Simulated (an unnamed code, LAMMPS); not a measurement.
# Settings and their price: amorphous Cd8Zn24Te9S23 (64 atoms)

Density of this cell: 4.60 g/cm³. The cell holds 64 atoms: 8 Cd, 24 Zn, 9 Te and 23 S. Its edges and angles: a = 11.623 Å, b = 11.623 Å, c = 11.623 Å, α = 90.0°, β = 90.0°, γ = 90.0°. 64 atoms (8 Cd, 24 Zn, 9 Te, 23 S) placed at random at 4.61 g/cm³, melted at 2500 K for 10 ps at fixed volume with the Stillinger-Weber II-VI potential (Zhou et al., Phys. Rev. B 88, 085309 (2013)). Quenched from 2500 K to 300 K at 100 K/ps and fixed volume, held 5 ps.

Geometry: as in the input.

Reference run: Kohn-Sham DFT, PBE, PAW (set soft_2, large core), plane waves (unnamed code), cutoff 420 eV, Γ point, fermi-dirac smearing of 0.025 eV.

```
r.m.s. force component                           : 0.48 eV/Å
pressure                                         : -0.1135 GPa
spacing of highest filled and lowest empty level : 0.1263 eV
SCF cycles                                       : 16
time                                             : 31 s on 4 threads of Intel Xeon Platinum 8259CL at 2.50GHz (Skylake/Cascade Lake), shared host
```

Q: Estimate how much each variant changes the results, and its time and memory.
- dispersion D4
- cutoff 200 eV
- k-mesh 2×2×2
- functional BLYP
- cutoff 300 eV
- support functions high
- hamiltonian.pseudopotentials.core removed, hamiltonian.pseudopotentials.source = "dft", hamiltonian.xc = "rpbe", scf.occupations.method = "methfessel_paxton" and scf.occupations.width = 0.15

Differences are against the plane-wave reference (Kohn-Sham DFT, PBE, PAW (set soft_2, large core), plane waves), whose r.m.s. force component is 0.480 eV/Å. Energies are set beside the reference only for runs with its functional, potentials and electron count. The program adds a Pulay correction for the finite basis to its stress, so pressure follows the cutoff otherwise than in a code without one. Times are for 4 threads of Intel Xeon Platinum 8259CL at 2.50GHz (Skylake/Cascade Lake), shared host. The reference's time includes grids, which some other runs skip.

| run | Δ force, r.m.s. (meV/Å) | share of r.m.s. force (%) | Δ energy (meV/atom) | Δ pressure (GPa) | cycles | time | host memory (GiB) |
| --- | --- | --- | --- | --- | --- | --- | --- |
| reference | - | - | - | - | 16 | 31 s | 2.2 |
| dispersion D4 | 10.4 | 2.17 | - | -2.10 | 16 | 30 s | 2.2 |
| cutoff 200 eV | 79.0 | 16.5 | 4322 | 0.205 | 16 | 15 s | 0.99 |
| k-mesh 2×2×2 | 68.5 | 14.3 | -9.97 | -0.205 | 18 | 4.3 min | 5.7 |
| functional BLYP | 48.6 | 10.1 | - | 3.27 | 15 | 27 s | 2.2 |
| cutoff 300 eV | 10.9 | 2.27 | 63.8 | 0.194 | 16 | 20 s | 1.5 |
| support functions high | 0.387 | 0.0807 | -1.74 | -0.0064 | 27 | 11 min | 7.3 |
| hamiltonian.pseudopotentials.core removed, hamiltonian.pseudopotentials.source = "dft", hamiltonian.xc = "rpbe", scf.occupations.method = "methfessel_paxton" and scf.occupations.width = 0.15 | 29.4 | 6.13 | - | 2.02 | 17 | 84 s | 5.2 |

Among the changes of functional, dispersion, potentials or spin set against this reference that can be judged, functional BLYP moves the forces most, by 49 meV/Å r.m.s. (10 %). Left aside here: hamiltonian.pseudopotentials.core removed, hamiltonian.pseudopotentials.source = "dft", hamiltonian.xc = "rpbe", scf.occupations.method = "methfessel_paxton" and scf.occupations.width = 0.15 (29 meV/Å). Among numerical settings the force difference runs from 0.39 meV/Å (support functions high) to 79 meV/Å (cutoff 200 eV). The tighter setting k-mesh 2×2×2 moves forces by 14 %, so the reference isn't converged in that respect. At 64 atoms the run with support functions high takes roughly 22 times the time of plane waves (whose run also made extra analyses, so the like-for-like ratio is larger), in 27 SCF cycles against 16. Differences between support functions and plane waves include what basis error the plane-wave run still has. 

[Logs are printed without paths, hosts, clocks, repeated set-up lines and the standing remarks that a program may print on its own settings, such as how far it seeks lower states.]

[Hosts, paths, dates, database ids (printed as entryN), source tags and the programs' standing remarks are cut or masked in the printed files.]
